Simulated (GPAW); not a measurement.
# Bands by layer and vacuum level of monolayer T-CdI2, part 4 of 4

Wanted: the bands by layer, the work function or ionisation potential, and valence spectra of monolayer T-CdI2. Spin–orbit coupling is left out of the bands unless a step names it.

GPAW 26.7.0; DFT, PBEsol, PAW datasets of GPAW, plane waves, scalar-relativistic.

So far, gap on the k-mesh (eV): step 2 (the crystal that the slab is cut from) 2.33.

**5. Other settings**

This step: DFT, PBEsol, PAW datasets of GPAW, plane waves, scalar-relativistic; changed: PW cutoff = 250, kpts = [3, 3, 1] (GPAW 26.7.0).

Other settings are tried.

Input file run.py:

```python
import json
import numpy as np
from ase import Atoms
from ase.parallel import paropen
from gpaw import GPAW, PW, FermiDirac, Mixer, MixerDif, setup_paths

setup_paths.insert(0, '.')
atoms = Atoms(['I', 'Cd', 'I'],
              cell=[[4.244, 0.0, 0.0], [-2.122, 3.675412, 0.0], [0.0, 0.0, 18.418526]],
              scaled_positions=[[0.333333, 0.666667, 0.591735], [-0.0, -0.0, 0.5], [0.666667, 0.333333, 0.408265]],
              pbc=(True, True, True))
params = dict(mode=PW(250),
              xc='PBEsol',
              kpts={'size': (3, 3, 1), 'gamma': True},
              occupations=FermiDirac(0.02),
              nbands=-8,
              maxiter=200,
              txt='gs.txt',
              mixer=Mixer(0.05, 8, 80))
atoms.calc = calc = GPAW(**params)
atoms.get_potential_energy()
ef = calc.get_fermi_level()
nk, ns = len(calc.get_ibz_k_points()), calc.get_number_of_spins()
out = dict(free=atoms.get_potential_energy(force_consistent=True), ef=ef, nel=calc.get_number_of_electrons(), cell=atoms.cell[:], frac=atoms.get_scaled_positions(wrap=False),
           eig=[[calc.get_eigenvalues(k, s) for k in range(nk)] for s in range(ns)], forces=atoms.get_forces(apply_constraint=False))
out['v'] = calc.get_electrostatic_potential().mean(axis=(0, 1))
dos = calc.dos(shift_fermi_level=False)
e = ef + np.arange(-30, 12, 0.05)
out['e'], out['dos'] = e - ef, dos.raw_dos(e, width=0.12)
with paropen('out.json', 'w') as f:
    json.dump(out, f, default=lambda a: a.tolist())
```

Run with:

```sh
$ gpaw-setup -f PBEsol I > setup.log
$ gpaw-setup -f PBEsol Cd > setup.log
$ OMP_NUM_THREADS=1 mpirun -n 4 gpaw python run.py > run.log
```

The log of the run:

```text
__  _  _
 | _ |_)|_||  |
 |__||  | ||/\| - 26.7.0

units:  Angstrom and eV
cores:  4
OpenMP: True

Versions:

Paths:

Git-hashes:

OMP_NUM_THREADS: 1

Environment variables:
  GPAW_CPUPY:          False
  GPAW_DEBUG:          False
  GPAW_MPI_BACKEND:    cgpaw
  GPAW_MPI_OPTIONS:    None
  GPAW_NO_C_EXTENSION: False
  GPAW_NO_GPU_MPI:     False
  GPAW_TRACE:          False
  GPAW_USE_GPUS:       False

Input parameters:
  mode=PW(ecut=250.0),
  kpts=MonkhorstPack(size=(3, 3, 1), gamma=True),
  maxiter=200,
  mixer=Pulay(name='pulay', nmaxold=8, beta=0.05, weight=80, sigma=0.015, g_ss=None),
  nbands=-8,
  occupations=Occupations(name='fermi-dirac', width=0.02, fixmagmom=False),
  xc=XC(name='PBEsol')

Diagonalizing LCAO Hamiltonian
Converting LCAO to pw mode

         I

       Cd

             I

Atoms  # Å, Bohr magnetons
|   | symbol |         x |        y |         z |    initial magnetic moments |
|---|--------|-----------|----------|-----------|-----------------------------|
| 0 |      I | -0.000002 | 2.450276 | 10.898886 | ( 0.0000,  0.0000,  0.0000) |
| 1 |     Cd |  0.000000 | 0.000000 |  9.209263 | ( 0.0000,  0.0000,  0.0000) |
| 2 |      I |  2.122002 | 1.225136 |  7.519640 | ( 0.0000,  0.0000,  0.0000) |

Unit cell  # Å
| periodic |         x |        y |         z |   lengths |     angles |
|----------|-----------|----------|-----------|-----------|------------|
|      yes |  4.244000 | 0.000000 |  0.000000 |  4.244000 |  90.000000 |
|      yes | -2.122000 | 3.675412 |  0.000000 |  4.244000 |  90.000000 |
|      yes |  0.000000 | 0.000000 | 18.418526 | 18.418526 | 119.999999 |

Number of symmetries: 2
Symmetry operations  # r_c * U_cc + t_c -> r_c
|   | kind |            matrix            |
|---|------|------------------------------|
| 0 |  E   |  1, 0, 0,  0, 1, 0,  0, 0, 1 |
| 1 |  i   | -1, 0, 0,  0,-1, 0,  0, 0,-1 |

BZ-sampling:
  Number of BZ points: 9
  Number of IBZ points: 5

  Monkhorst-Pack size: [3, 3, 1]
  Monkhorst-Pack shift: [0, 0, 0]

K-points  # in reciprocal-cell coordinates
|   |                                coordinates |     weight |
|---|--------------------------------------------|------------|
| 0 | (  0.00000000,   0.00000000,   0.00000000) | 0.11111111 |
| 1 | (  0.00000000,   0.33333333,   0.00000000) | 0.22222222 |
| 2 | (  0.33333333,  -0.33333333,   0.00000000) | 0.22222222 |
| 3 | (  0.33333333,   0.00000000,   0.00000000) | 0.22222222 |
| 4 | (  0.33333333,   0.33333333,   0.00000000) | 0.22222222 |

Plane wave coefficients: 2651
Cutoff: 250.0 eV

Spin-components: 1 (collinear spins)
Bands:           21
Projectors:      16
Spin-degeneracy: 2
Datatype:        complex128

  Storage: CPU
  Wave functions: 4_453_680 bytes (1_113_420 per core)
  Projectors: 4_877_840 bytes (1_219_460 per core)

Parallelization:
  kpt:    2
  domain: 2
  band:   1

Density:
  Valence electrons: 26.0
  Components: 1
  Grid points: [16 16 70]
  Charge: 0.0  # |e|

Potential:
  Grid points: [16 16 70]

species:
  I:
    name:    Iodine
    Z:       53.0
    valence: 7
    core:    46
    charge:  0.0  # [|e|]
    compensation charges:
      type: gauss
      rc: 0.37  # [Å]
      lmax: 2
    cutoffs:
      filter: 2.06  # [Å]
      core: 2.90  # [Å]
    projectors
    | kind |    occ | energy [eV] | rcut [Å] |
    |------|--------|-------------|----------|
    |   5s |  2.000 |     -17.423 |    1.164 |
    |   5p |  5.000 |      -7.100 |    1.164 |
    |    s |        |       9.788 |    1.164 |
    |    p |        |      20.112 |    1.164 |
    |    d |        |       0.000 |    1.164 |

    Using partial waves for I as LCAO basis

  Cd:
    name:    Cadmium
    Z:       48.0
    valence: 12
    core:    36
    charge:  0.0  # [|e|]
    compensation charges:
      type: gauss
      rc: 0.38  # [Å]
      lmax: 2
    cutoffs:
      filter: 2.12  # [Å]
      core: 2.62  # [Å]
    projectors
    | kind |    occ | energy [eV] | rcut [Å] |
    |------|--------|-------------|----------|
    |   5s |  2.000 |      -5.696 |    1.191 |
    |   5p |  0.000 |      -1.145 |    1.228 |
    |   4d | 10.000 |     -11.735 |    1.164 |
    |    s |        |      21.516 |    1.191 |
    |    p |        |      26.066 |    1.228 |
    |    d |        |      15.476 |    1.164 |

    Using partial waves for Cd as LCAO basis

Reference energy: -539022.310916  # eV

eigensolver:
  PPCG
  Converge bands: occupied
  niter=2

density mixing:
  Pulay-Mixer
  Linear mixing parameters: 0.05
  Old densities: 8
  Fourier metric: weight=80, sigma=0.015

occupation numbers:
  Fermi-Dirac:
    width: 0.0200  # eV

poisson solver:
  ecut: 2000.0  # eV

xc functional:
  name: PBEsol with 2 nearest neighbor stencil

Initialization done in: 1.098 s

convergence criteria:
- Maximum [total energy] change in last 3 cyles: 0.0005 eV / valence electron
- Maximum integral of absolute [dens]ity change: 0.0001 electrons / valence electron
- Maximum integral of absolute [eigenst]ate change: 4e-08 eV^2 / valence electron
maximum number of iterations: 200

SCF iterations
|iter     |     time |      energy | eigst |  dens |
|---------|----------|-------------|-------|-------|
|iter:   1|       0s |   -6.158416 | -0.59 |       |
|iter:   2|       1s |   -6.076954 | -2.75 | -1.31 |
|iter:   3|       1s |   -5.831049 | -1.96 | -1.35 |
|iter:   4|       1s |   -5.810961 | -3.79 | -1.55 |
|iter:   5|       1s |   -5.796400 | -3.42 | -1.67 |
|iter:   6|       1s |   -5.793470 | -4.17 | -2.07 |
|iter:   7|       1s |   -5.793441c| -5.19 | -2.57 |
|iter:   8|       1s |   -5.793343c| -5.20 | -2.77 |
|iter:   9|       2s |   -5.793347c| -6.49 | -3.34 |
|iter:  10|       2s |   -5.793344c| -6.56 | -3.49 |
|iter:  11|       2s |   -5.793344c| -7.87c| -4.15c|

Converged in 11 steps
SCF loop duration: 1.368 s (0.124 s/step)
Energy contributions relative to reference atoms: (reference = -539022.310916)

Energy contributions:
  Kinetic:          31.092775
  Coulomb:         -28.396863
  Zero:              0.532463
  External:          0.000000
  Xc:               -9.021718
  Entropy:          -0.000000
  Spinorbit:         0.000000
  ----------------------------
  Free energy:      -5.793344
  Extrapolated:     -5.793344

dipole moment: (-6.950031, -12.037808, 0.000119)  # |e|*Ang

Fermi level: -1.116
Eigenvalues  # (at kpt = [0.000, 0.000, 0.000])
| band index |      eig [eV] | occ [0-2] |
|------------|---------------|-----------|
|          0 |       -14.931 |     2.000 |
|        ... |               |           |
|          5 |       -10.135 |     2.000 |
|          6 |       -10.135 |     2.000 |
|          7 |        -6.259 |     2.000 |
|          8 |        -3.752 |     2.000 |
|          9 |        -3.244 |     2.000 |
|         10 |        -3.244 |     2.000 |
|         11 |        -2.916 |     2.000 |
|         12 |        -2.916 |     2.000 |
|         13 |        -0.045 |     0.000 |
|         14 |         1.459 |     0.000 |
|         15 |         2.926 |     0.000 |
|         16 |         3.089 |     0.000 |
|         17 |         3.283 |     0.000 |
|         18 |         3.283 |     0.000 |
|         19 |         3.996 |     0.000 |
|         20 |         5.150 |     0.000 |

Gap: 2.862 eV
Transition (v -> c):
  (s=0, k=0, n=12, [0.00, 0.00, 0.00]) -> (s=0, k=2, n=13, [0.33, -0.33, 0.00])
Direct/indirect transitions are different
Direct gap: 2.871 eV
Transition at: (s=0, k=0, n=12, [0.00, 0.00, 0.00])

Forces  # eV/Ang
|        x |        y |        z |
|----------|----------|----------|
| -0.00004 |  0.00003 |  0.00326 |  # I    0
|  0.00000 |  0.00000 |  0.00000 |  # Cd   1
|  0.00004 | -0.00003 | -0.00326 |  # I    2

Force computation time: 0.014  # s
```

It took 4.3 s on 4 MPI ranks of Intel Xeon Platinum 8488C (Sapphire Rapids), shared host; 16 s of CPU time.

The run finished with changed settings (PW cutoff = 250 and kpts = [3, 3, 1]); it serves as a test.

Side by side:

| quantity | this run | sound run | difference |
| --- | --- | --- | --- |
| free energy (eV) | -5.7933 | -6.4309 | 0.638 |
| Fermi energy (eV) | -1.1156 | -1.1148 | -7.6e-4 |
| gap on the k-mesh (eV) | 2.8621 | 2.4942 | 0.368 |
| ionisation potential, upper face (eV) | 6.2903 | 6.3418 | -0.0515 |
| upper vacuum level less the lowest empty level (Kohn–Sham affinity) (eV) | 3.4283 | 3.8476 | -0.419 |
| ionisation potential, lower face (eV) | 6.2903 | 6.3418 | -0.0515 |

One result that differs is the gap on the k-mesh, 2.86 eV against 2.49 eV.

**6. Results**

| Property | Result |
| --- | --- |
| ionisation potential | 6.34 eV |
| electron affinity (Kohn–Sham) | 3.85 eV |

In words: The valence top of monolayer T-CdI2 lies 6.34 eV below the vacuum and the lowest empty level 3.85 eV. The gap on the path is indirect, from a point between Γ and M to M. The scalar-relativistic gap is 0.17 eV wider than in the crystal as given, the usual direction, since the bands that disperse along the stacking narrow in few sheets; relaxation of the sheet may add to it. The in-plane lattice is the parent's, not this functional's own, and band edges are sensitive to such strain. Spin–orbit coupling is left out, which matters for the heavy atoms here. The affinity uses the Kohn–Sham gap, which is too small, so the true affinity is lower and the true ionisation potential usually higher.

[Logs are printed without paths, hosts, clocks, repeated set-up lines and the standing remarks that a program may print on its own settings, such as how far it seeks lower states.]

[Hosts, paths, dates, database ids (printed as entryN), source tags and the programs' standing remarks are cut or masked in the printed files.]

[Maps of the electrostatic potential energy from the unnamed code leave out the sawtooth potential of an applied field or a dipole correction, so their vacuum need not be flat; work functions include it.]
